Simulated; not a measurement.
Entries from a set of simulations; values are calculated unless marked as measured.

InRh (Pm-3m): relaxing the cell for a phonon run. The structure is cubic, space group Pm-3m (No. 221). The conventional cell has a = 3.189 Å, b = 3.189 Å, c = 3.189 Å, α = 90.00°, β = 90.00°, γ = 90.00°. In has 8 Rh at 2.76 Å nearest. Rh has 8 In at 2.76 Å nearest. Farther neighbours are not listed. The calculation used DFT PBEsol, scalar-relativistic, plane waves, PAW; PAW set soft_1, with cutoff 420 eV, 16×16×16 k-mesh, Methfessel-Paxton occupations, smearing width 0.2 eV, PAW set soft 1 in one of its runs. The space group after relaxation (within 0.01 Å) is Pm-3m and the lattice constant a is 3.189 Å. The lattice constant b is 3.189 Å. The lattice constant c is 3.189 Å and the volume per atom is 16.2 Å³. It took 3 runs, 13 s in all on 4 threads of Arm Neoverse V1, shared host (the runs of this entry). The forces vanish by symmetry and the pressure is 0.000 GPa, within the tolerances set. The cell now holds 16.22 Å³/atom. The relaxation keeps the symmetry of its start, so it says nothing on stability against lower symmetry. The PAW files were made for PBE and serve the other functionals too.

[Hosts, paths, dates, database ids (printed as entryN), source tags and the programs' standing remarks are cut or masked in the printed files.]
